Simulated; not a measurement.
## Sensitivity of the G0W0 gap of GaN (P6_3mc)

A base run on GaN (P6_3mc), then changed inputs.

Calculated with an electronic-structure code; G0W0 on PBE, plane waves, PAW; PAW set soft_1.

The database entry behind the starting cell has ideal inner coordinates that were not refined, so it need not match the best structure at ambient conditions.

### Step 1. Starting point

Symmetry: P6_3mc, No. 186, hexagonal system. The conventional cell has a = 3.190 Å, b = 3.190 Å, c = 5.189 Å, α = 90.00°, β = 90.00°, γ = 120.00°. Nearest to Ga lie 4 N at 1.95 Å. Nearest to N lie 4 Ga at 1.95 Å. Farther neighbours and most contacts between anions are not listed.

Coordinates:

```cif
data_structure
_symmetry_space_group_name_H-M 'P 1'
_symmetry_Int_Tables_number 1
_cell_length_a 3.1900
_cell_length_b 3.1900
_cell_length_c 5.1890
_cell_angle_alpha 90.000
_cell_angle_beta 90.000
_cell_angle_gamma 120.000
_cell_volume 45.73
loop_
_atom_site_label
_atom_site_type_symbol
_atom_site_fract_x
_atom_site_fract_y
_atom_site_fract_z
_atom_site_occupancy
Ga1 Ga 0.66667 0.33333 0.00000 1
Ga2 Ga 0.33333 0.66667 0.50000 1
N3 N 0.66667 0.33333 0.37500 1
N4 N 0.33333 0.66667 0.87500 1
```

The cell and positions come from the Crystallography Open Database and are kept as given unless a step says otherwise.

### Step 2. The base run: 6×6×4 mesh, 103 empty bands, screening to 100 eV, PAW set soft_1 files

G0W0 replaces the xc potential by the self-energy, built once from these orbitals. Only a window of levels is corrected, while the sums run over the empty bands that the input names. This step takes PAW set soft_1 files.

File input.yaml:

```yaml
crystal:
  lattice:
    - [3.19, 0.0, 0.0]
    - [-1.595, 2.7626210381, 0.0]
    - [0.0, 0.0, 5.189]
  atoms:
    - { symbol: Ga, position: [0.6666666667, 0.3333333333, 0.0] }
    - { symbol: Ga, position: [0.3333333333, 0.6666666667, 0.5] }
    - { symbol: "N", position: [0.6666666667, 0.3333333333, 0.375] }
    - { symbol: "N", position: [0.3333333333, 0.6666666667, 0.875] }
kpoints:
  mp_grid: { grid: [6, 6, 4] }
hamiltonian:
  xc: pbe
  pseudopotentials: { kind: paw, paw: { folder: soft_1 } }
scf:
  occupations: { method: fixed }
gw:
  n_empty_bands: 103
  ecut_chi: 100
  qp_bands: [v2, c2]
  qp_kpoints: band_edges
  screening: { model: contour_deformation }
```

Run with:

```sh
dft run input.yaml --threads 3 --pin off --max-ram 92160MiB --backend cuda --events-out ev --progress --plain --runs-dir out --devices 1 --max-vram 13GiB
```

Numbers of over 12 decimals in the logs are rounded to 6 here.

What it wrote:

```text
GPUs: using 1 of 1 available (devices: 1).
Engine: dft, x86_64-unknown-linux-gnu
Pseudopotentials: kind: paw
Pseudopotential: Ga, paw, valence charge 13, recommended cutoff 420 eV (normal), soft_1/Ga.paw
Pseudopotential: N, paw, valence charge 5, recommended cutoff 420 eV (normal), soft_1/N.paw
Functional definition: PBE
  parameter kappa = 0.804
  parameter beta = 0.066725
  exchange = pbe_x(kappa = kappa, mu = beta*pi^2/3)
  correlation = pbe_c(beta = beta)
device memory: the entry about to start is reckoned to put 0.6 GiB on a device that reports 45.9 GiB free (of which the cap on the GPU budget leaves the run 13.0 GiB)
GPU FFT provider: cuFFT
GPU libraries: cuBLAS 13.8.2, cuFFT 12.4.0, cuSOLVER 12.3.4
Crystal: 4 atoms, lattice volume = 45.729 Å³
Basis set: ecut = 420 eV, 917 PW (Γ)
Bands: 22, of which v1, the nominal top of the filled ones, is band 18 counted from 1 (17 counted from 0)
Symmetry: 12 space group operations
Space group: P63mc (ITA 186), of the structure as read, at distance tolerance 3.6e-5 Å
k-points: 21 of 144 (time reversal used)
Non-local potential: Ga, projectors of the file, l = 0: 2, l = 1: 2, l = 2: 3, l = 3: 1
Non-local potential: N, projectors of the file, l = 0: 2, l = 1: 2, l = 2: 1
PAW form: soft (Blöchl's): semilocal exchange-correlation on the pseudo side does not see the compensation charge
PAW one-centre angular grid: Ga, 590 points (default); XC on 64 Gauss nodes
PAW one-centre angular grid: N, 110 points (default); XC on 64 Gauss nodes
Initial density: superposition of atomic densities (chi_scale 0.1, normalization cell, long waves kept (reshape's long-wave potential 0.00 eV rms))
Initial wavefunctions: pseudopotential atomic-orbital guess
GPU buffer pool allocated for 20736 grid points (all kernels)
GPU transforms: local potential and band sums: pruned to the plane-wave sphere, on 24×24×36
Functional: x = pbe(κ = 0.804, μ = 0.219515), c = pbe(β = 0.066725)
SCF iter   1: F=—  HF=-8337.203660 eV  |F-HF|=—  |Δ(HF+E_count)|=         —  Δρ=1.13e-1  dr2=5.09e0  ethr=3.10e-3  ⟨swp⟩=4.0  Hψ=1676  notcnv=0  defer=6
preconditioner: auto → Resta (q_TF=auto, 2.622 Å⁻¹)  ε∞=4.8  [insulator: Δε(μ)=2.712 eV  Ē_g=16.854 eV  n_scr=22 (ndim 8)  ℏωp=32.9 eV  f_vac=0.000  ε∞_Penn≈4.8]
SCF iter   2: F=—  HF=-8335.919140 eV  |F-HF|=—  |Δ(HF+E_count)|=    1.28e0  Δρ=4.68e-2  dr2=5.39e-1  ethr=3.10e-3  ⟨swp⟩=2.0  Hψ=1077  notcnv=0  defer=17
SCF iter   3: F=—  HF=-8335.833719 eV  |F-HF|=—  |Δ(HF+E_count)|=   8.54e-2  Δρ=1.84e-2  dr2=1.11e-1  ethr=1.50e-3  ⟨swp⟩=2.0  Hψ=674  notcnv=0  defer=40
SCF iter   4: F=—  HF=-8335.820793 eV  |F-HF|=—  |Δ(HF+E_count)|=   1.29e-2  Δρ=3.22e-3  dr2=5.86e-3  ethr=3.10e-4  ⟨swp⟩=3.0  Hψ=881  notcnv=0  defer=40
[...]
E_nonlocal   = -109.339116
  E_hartree    = 1792.821324
  E_xc         = -244.713228
  E_vxc        = -261.990450  (∫ρ·V_xc dr)
  E_paw        = -4249.358194  (= ΣΔE_a)
  E_vpaw       = -872.461541  (= ΣTr[D̂ρ^β])
  E_aug_tail   = 0.001510  (compensation charges beyond the density's cutoff)
  E_ewald      = -3172.508547
  E_smearing   = -0.000000  (= −TS)
  E_closure    = -0.000000  (closes the sum)
  Σ components = -8335.821065   (vs F -8335.821065, Δ=0.00e0)
--- Band table (eV; the first three rows and the last of 21) ---
  k-point 0: bands = [... 14 lower, 8.6362, 9.6161, 9.6804, 9.6804, 11.5708, 13.9224, 18.8640, 19.5628]
  k-point 1: bands = [... 14 lower, 8.7826, 8.7826, 9.5208, 9.5208, 12.7681, 14.0264, 18.4765, 19.2403]
  k-point 2: bands = [... 14 lower, 9.1450, 9.1450, 9.1450, 9.1450, 13.9058, 13.9058, 18.1603, 18.1603]
  k-point 20: bands = [... 14 lower, 5.5091, 5.5091, 8.1880, 8.1880, 16.0948, 16.0948, 16.9773, 16.9773]
--- G₀W₀: contour deformation, 6 samples at zero and on the imaginary axis and 2 off it, 144 q-points, 103 empty bands' worth ---
  eigenvalues of the whole cell's RPA ε∞ on this k-mesh (on a slab, of 1 + 4πα/V) = 5.9989, 6.0419, 6.0419; static W/v taken at q = 0 is 0.165842
  bands read: the sum over 121 bands ends inside a degenerate multiplet in 9 slots, whose members it reads at an even weight; the widest, k=2: bands 121 to 124 (counted from 1) at 1/4 each
  gw.qp_kpoints: band_edges: 15 of 21 stored k-points solved, in 1 pass; an edge of the gap read off the rows below is read off those points alone
    valence top: of the k-points left out ik 12 came nearest to being solved in a further pass, in band 18 (counted from 1, as in the quasiparticle table): it holds the edge there only if its correction is more favourable than any solved in that band by at least 0.924 eV; those differ by 0.332 eV
    conduction bottom: of the k-points left out ik 12 came nearest to being solved in a further pass, in band 19 (counted from 1, as in the quasiparticle table): it holds the edge there only if its correction is more favourable than any solved in that band by at least 2.604 eV; those differ by 0.631 eV
    ik  band        ε_KS         Σx   Σc(E_QP)       V_xc       Z   E_QP_lin       E_QP  E_QP is
     0    17      9.6804   -23.8574     3.2140   -20.2303  0.7720     9.2650     9.2673  root
     0    18      9.6804   -23.8574     3.2140   -20.2303  0.7720     9.2650     9.2673  root
     0    19     11.5708   -11.5392    -3.5399   -15.7696  0.8061    12.2667    12.2612  root
     0    20     13.9224   -10.1834    -4.3110   -15.2907  0.8110    14.7276    14.7187  root
     1    17      9.5208   -23.7219     3.2575   -20.0301  0.7716     9.0839     9.0865  root
     1    18      9.5208   -23.7219     3.2575   -20.0301  0.7716     9.0839     9.0865  root
     1    19     12.7681   -12.2078    -3.5205   -16.4935  0.7969    13.5407    13.5333  root
     1    20     14.0264   -10.1639    -4.3305   -15.3102  0.8080    14.8516    14.8421  root
[...]
20    17      8.1880   -22.2764     3.4881   -18.2403  0.7663     7.6352     7.6400  root
    20    18      8.1880   -22.2764     3.4881   -18.2403  0.7663     7.6352     7.6400  root
    20    19     16.0948    -9.5392    -4.6651   -14.9797  0.8054    16.8802    16.8702  root
    20    20     16.0948    -9.5392    -4.6651   -14.9797  0.8054    16.8802    16.8702  root
[key lines of the parts left out:]
SCF converged after 9 iterations
Free energy (F): -8335.821065 eV
Fermi energy:    9.680356 eV
```

Elapsed: 16 s, on 1 × NVIDIA H100 80GB HBM3 (shared by 6 runs) with 3 threads of AMD EPYC 7R13 (Zen 3), shared host; peak memory 1.1 GiB; 18 s of CPU time.

In the SCF lines HF is the Harris–Foulkes energy and dr2 the Hartree energy of the density residual, in eV; the loop may stop once dr2 is under the threshold and the program's other checks hold. Hψ counts applications of the Hamiltonian.

Numbers from this step:

```yaml
bands_summed: 121
rpa_eps_infinity_on_this_mesh_eigenvalues: 5.999, 6.042, 6.042
plane_waves_in_the_screening_matrix: 99
q_points_in_the_mesh: 144
g0w0_gap_on_the_mesh: 2.994 eV
k_of_the_valence_top: 0, 0, 0
k_of_the_conduction_bottom: 0, 0, 0
starting_gap_on_the_mesh: 1.890 eV
z_at_the_valence_top: 0.7720
z_at_the_conduction_bottom: 0.8061
least_direct_g0w0_gap_on_the_computed_points: 2.994 eV
```

The gap on the mesh goes from 1.89 eV to 2.99 eV, a correction of +1.10 eV. Between the two edge states, bare exchange in place of the xc potential would open the gap by 7.86 eV, and correlation takes back 6.75 eV.

### Step 3. Variant: potentials

Other atomic data (norm-conserving) test the pseudisation: the cutoff goes from 420 to 1240 eV, with the same valence electrons.

This step: G0W0 on PBE, plane waves, norm-conserving pseudopotentials.

Changes to input.yaml since step 2:

```diff
@@ -14,3 +14,3 @@
   xc: pbe
-  pseudopotentials: { kind: paw, paw: { folder: soft_1 } }
+  pseudopotentials: { kind: nc }
 scf:
```

What it wrote:

```text
GPUs: using 1 of 1 available (devices: 1).
[...]
GPU FFT provider: cuFFT
GPU libraries: cuBLAS 13.8.2, cuFFT 12.4.0, cuSOLVER 12.3.4
Crystal: 4 atoms, lattice volume = 45.729 Å³
Basis set: ecut = 1240 eV, 4559 PW (Γ)
Bands: 22, of which v1, the nominal top of the filled ones, is band 18 counted from 1 (17 counted from 0)
[... 1 set-up line as in the run before ...]
[...]
k-points: 21 of 144 (time reversal used)
[...]
GPU buffer pool allocated for 96000 grid points (all kernels)
[...]
SCF iter   1: F=—  HF=-4753.806029 eV  |F-HF|=—  |Δ(HF+E_count)|=         —  Δρ=9.26e-2  dr2=4.31e0  ethr=3.10e-3  ⟨swp⟩=4.9  Hψ=1972  notcnv=0  defer=39
[...]
SCF iter   8: F=-4752.682349 eV  HF=-4752.682349 eV  |F-HF|=3.84e-9  |Δ(HF+E_count)|=   7.26e-8  Δρ=3.50e-6  dr2=4.31e-9  ethr=2.78e-10  ⟨swp⟩=5.6  Hψ=1599  notcnv=0
SCF 1 converged in 8 iterations: F = -4752.682349 eV  dr2 = 4.31e-9
[...]
0    17     10.6379   -23.8424     3.2109   -20.2026  0.7722    10.2065    10.2089  root
     0    18     10.6379   -23.8424     3.2109   -20.2026  0.7722    10.2065    10.2089  root
     0    19     12.5471   -11.5121    -3.5427   -15.7586  0.8063    13.2565    13.2510  root
     0    20     14.8892   -10.1723    -4.3080   -15.2949  0.8113    15.7130    15.7039  root
     1    17     10.4784   -23.7060     3.2541   -20.0024  0.7718    10.0262    10.0289  root
     1    18     10.4784   -23.7060     3.2541   -20.0024  0.7718    10.0262    10.0289  root
     1    19     13.7415   -12.1806    -3.5255   -16.4787  0.7971    14.5215    14.5141  root
     1    20     14.9944   -10.1531    -4.3283   -15.3132  0.8083    15.8359    15.8261  root
[...]
20    17      9.1475   -22.2543     3.4833   -18.2158  0.7666     8.5874     8.5922  root
    20    18      9.1475   -22.2543     3.4833   -18.2158  0.7666     8.5874     8.5922  root
    20    19     17.0570    -9.5349    -4.6629   -14.9850  0.8057    17.8542    17.8441  root
    20    20     17.0570    -9.5349    -4.6629   -14.9850  0.8057    17.8542    17.8441  root
[key lines of the parts left out:]
SCF converged after 8 iterations
Free energy (F): -4752.682349 eV
Fermi energy:    10.637853 eV
```

Wall time 26 s (1 × NVIDIA H100 80GB HBM3 (shared by 6 runs) with 3 threads); peak memory 1.3 GiB; 29 s of CPU time.

The G0W0 gap on the mesh is 3.042 eV.

Against the base:

| setting | base | variant |
| --- | --- | --- |
| files | PAW set soft_1 | norm-conserving |

| quantity | variant | base |
| --- | --- | --- |
| starting gap on the mesh | 1.909 | 1.890 |
| G0W0 gap on the mesh | 3.042 | 2.994 |
| least direct G0W0 gap on the computed points | 3.042 | 2.994 |
| Z at the valence top | 0.772 | 0.772 |
| Z at the conduction bottom | 0.806 | 0.806 |

### Step 4. Variant: potentials

This step: G0W0 on PBE, plane waves, PAW.

Changes to input.yaml since step 3:

```diff
@@ -14,3 +14,3 @@
   xc: pbe
-  pseudopotentials: { kind: nc }
+  pseudopotentials: { kind: paw, source: dft }
 scf:
```

What it wrote:

```text
GPUs: using 1 of 1 available (devices: 1).
[...]
GPU FFT provider: cuFFT
GPU libraries: cuBLAS 13.8.2, cuFFT 12.4.0, cuSOLVER 12.3.4
Crystal: 4 atoms, lattice volume = 45.729 Å³
Basis set: ecut = 1020 eV, 3393 PW (Γ)
Bands: 32, of which v1, the nominal top of the filled ones, is band 26 counted from 1 (25 counted from 0)
[... 1 set-up line as in the run before ...]
[...]
k-points: 21 of 144 (time reversal used)
[...]
GPU buffer pool allocated for 102400 grid points (all kernels)
[...]
SCF iter   1: F=—  HF=-17598.881812 eV  |F-HF|=—  |Δ(HF+E_count)|=         —  Δρ=1.01e-1  dr2=4.46e0  ethr=3.10e-3  ⟨swp⟩=4.9  Hψ=2786  notcnv=0  defer=79
[...]
SCF iter   8: F=-17597.781735 eV  HF=-17597.781735 eV  |F-HF|=3.97e-8  |Δ(HF+E_count)|=   2.42e-6  Δρ=1.16e-5  dr2=4.41e-8  ethr=1.92e-10  ⟨swp⟩=10.9  Hψ=3372  notcnv=0
SCF 1 converged in 8 iterations: F = -17597.781735 eV  dr2 = 4.41e-8
[...]
0    25     11.0924   -23.8578     3.2227   -20.2288  0.7724    10.6839    10.6860  root
     0    26     11.0924   -23.8578     3.2227   -20.2288  0.7724    10.6839    10.6860  root
     0    27     12.9978   -11.5072    -3.5452   -15.7419  0.8065    13.6925    13.6873  root
     0    28     15.3443   -10.1625    -4.3086   -15.2719  0.8114    16.1538    16.1451  root
     1    25     10.9330   -23.7228     3.2657   -20.0294  0.7720    10.5027    10.5052  root
     1    26     10.9330   -23.7228     3.2657   -20.0294  0.7720    10.5027    10.5052  root
     1    27     14.1924   -12.1769    -3.5266   -16.4676  0.7973    14.9636    14.9564  root
     1    28     15.4488   -10.1422    -4.3295   -15.2903  0.8084    16.2767    16.2674  root
[...]
20    25      9.6013   -22.2823     3.4909   -18.2472  0.7668     9.0525     9.0571  root
    20    26      9.6013   -22.2823     3.4909   -18.2472  0.7668     9.0525     9.0571  root
    20    27     17.5129    -9.5197    -4.6589   -14.9588  0.8058    18.3028    18.2930  root
    20    28     17.5129    -9.5197    -4.6589   -14.9588  0.8058    18.3028    18.2930  root
[key lines of the parts left out:]
SCF converged after 8 iterations
Free energy (F): -17597.781735 eV
Fermi energy:    11.092380 eV
```

Wall time 39 s (1 × NVIDIA H100 80GB HBM3 (shared by 6 runs) with 3 threads); peak memory 1.3 GiB.

The G0W0 gap on the mesh is 3.001 eV.

Against the base:

| setting | base | variant |
| --- | --- | --- |
| files | PAW set soft_1 | hard PAW |

| quantity | variant | base |
| --- | --- | --- |
| starting gap on the mesh | 1.905 | 1.890 |
| G0W0 gap on the mesh | 3.001 | 2.994 |
| least direct G0W0 gap on the computed points | 3.001 | 2.994 |
| Z at the valence top | 0.772 | 0.772 |
| Z at the conduction bottom | 0.806 | 0.806 |

### Step 5. Variant: frequency model

A plasmon pole stands in for the full frequency dependence of the screening; this run shows what that costs in accuracy.

This step: G0W0 on PBE, plane waves, PAW; PAW set soft_1.

Changes to input.yaml since step 4:

```diff
@@ -14,3 +14,3 @@
   xc: pbe
-  pseudopotentials: { kind: paw, source: dft }
+  pseudopotentials: { kind: paw, paw: { folder: soft_1 } }
 scf:
@@ -22,2 +22,2 @@
   qp_kpoints: band_edges
-  screening: { model: contour_deformation }
+  screening: { model: godby_needs }
```

What it wrote:

```text
GPUs: using 1 of 1 available (devices: 1).
[...]
GPU FFT provider: cuFFT
GPU libraries: cuBLAS 13.8.2, cuFFT 12.4.0, cuSOLVER 12.3.4
Crystal: 4 atoms, lattice volume = 45.729 Å³
Basis set: ecut = 420 eV, 917 PW (Γ)
Bands: 22, of which v1, the nominal top of the filled ones, is band 18 counted from 1 (17 counted from 0)
[... 1 set-up line as in the run before ...]
[...]
k-points: 21 of 144 (time reversal used)
[...]
GPU buffer pool allocated for 20736 grid points (all kernels)
[...]
SCF iter   1: F=—  HF=-8337.203660 eV  |F-HF|=—  |Δ(HF+E_count)|=         —  Δρ=1.13e-1  dr2=5.09e0  ethr=3.10e-3  ⟨swp⟩=4.0  Hψ=1676  notcnv=0  defer=6
[...]
SCF iter   9: F=-8335.821065 eV  HF=-8335.821065 eV  |F-HF|=3.07e-9  |Δ(HF+E_count)|=   1.97e-7  Δρ=2.62e-6  dr2=3.38e-9  ethr=2.78e-10  ⟨swp⟩=4.1  Hψ=1511  notcnv=0
SCF 1 converged in 9 iterations: F = -8335.821065 eV  dr2 = 3.38e-9
[...]
0    17      9.6804   -23.8574     3.2322   -20.2303  0.7952     9.2847     9.2854  root
     0    18      9.6804   -23.8574     3.2322   -20.2303  0.7952     9.2847     9.2854  root
     0    19     11.5708   -11.5392    -3.5255   -15.7696  0.8239    12.2774    12.2757  root
     0    20     13.9224   -10.1834    -4.2968   -15.2907  0.8311    14.7358    14.7330  root
     1    17      9.5208   -23.7219     3.2732   -20.0301  0.7953     9.1014     9.1022  root
     1    18      9.5208   -23.7219     3.2732   -20.0301  0.7953     9.1014     9.1022  root
     1    19     12.7681   -12.2078    -3.4907   -16.4935  0.8167    13.5653    13.5631  root
     1    20     14.0264   -10.1639    -4.3116   -15.3102  0.8287    14.8640    14.8611  root
[...]
20    17      8.1880   -22.2764     3.4827   -18.2403  0.7945     7.6330     7.6346  root
    20    18      8.1880   -22.2764     3.4827   -18.2403  0.7945     7.6330     7.6346  root
    20    19     16.0948    -9.5392    -4.6402   -14.9797  0.8308    16.8976    16.8952  root
    20    20     16.0948    -9.5392    -4.6402   -14.9797  0.8308    16.8976    16.8952  root
[key lines of the parts left out:]
SCF converged after 9 iterations
Free energy (F): -8335.821065 eV
Fermi energy:    9.680356 eV
```

Elapsed: 20 s, on 1 × NVIDIA H100 80GB HBM3 (shared by 6 runs) with 3 threads; peak memory 1.2 GiB; 26 s of CPU time.

The G0W0 gap on the mesh is 2.990 eV.

Against the base:

| setting | base | variant |
| --- | --- | --- |
| frequency model | contour deformation | plasmon pole |

| quantity | variant | base |
| --- | --- | --- |
| starting gap on the mesh | 1.890 | 1.890 |
| G0W0 gap on the mesh | 2.990 | 2.994 |
| least direct G0W0 gap on the computed points | 2.990 | 2.994 |
| Z at the valence top | 0.795 | 0.772 |
| Z at the conduction bottom | 0.824 | 0.806 |

### Step 6. Outcome

| Quantity | Value |
| --- | --- |
| base | 2.99 eV, 16 s |
| potentials | 3.04 eV, 26 s |
| potentials | 3.00 eV, 39 s |
| frequency model | 2.99 eV, 20 s |

In words: Potentials: the gap moves by +0.05 eV (the plane-wave cutoff goes from 420 to 1240 eV). Potentials: the gap moves by +0.01 eV and the time by a factor of 2.4 (the plane-wave cutoff goes from 420 to 1020 eV). Frequency model: the gap moves by −0.004 eV. All runs here use a coarse mesh and modest cutoffs; they test settings and are not final values. The many-body steps are scalar-relativistic: spin-orbit coupling is not in them.

[Paths, hosts, dates, memory and timing lines, banners, echoed tables and standing remarks are left out of the program output.]

[Logs are printed without paths, hosts, clocks, repeated set-up lines and the standing remarks that a program may print on its own settings, such as how far it seeks lower states.]

[Runs of the session that timed out or met a known fault of the program may be left out.]

[Cells called generated may have been cut or substituted from an entry of the Crystallography Open Database or the Materials Project.]

[Hosts, paths, dates, database ids (printed as entryN), source tags and the programs' standing remarks are cut or masked in the printed files.]
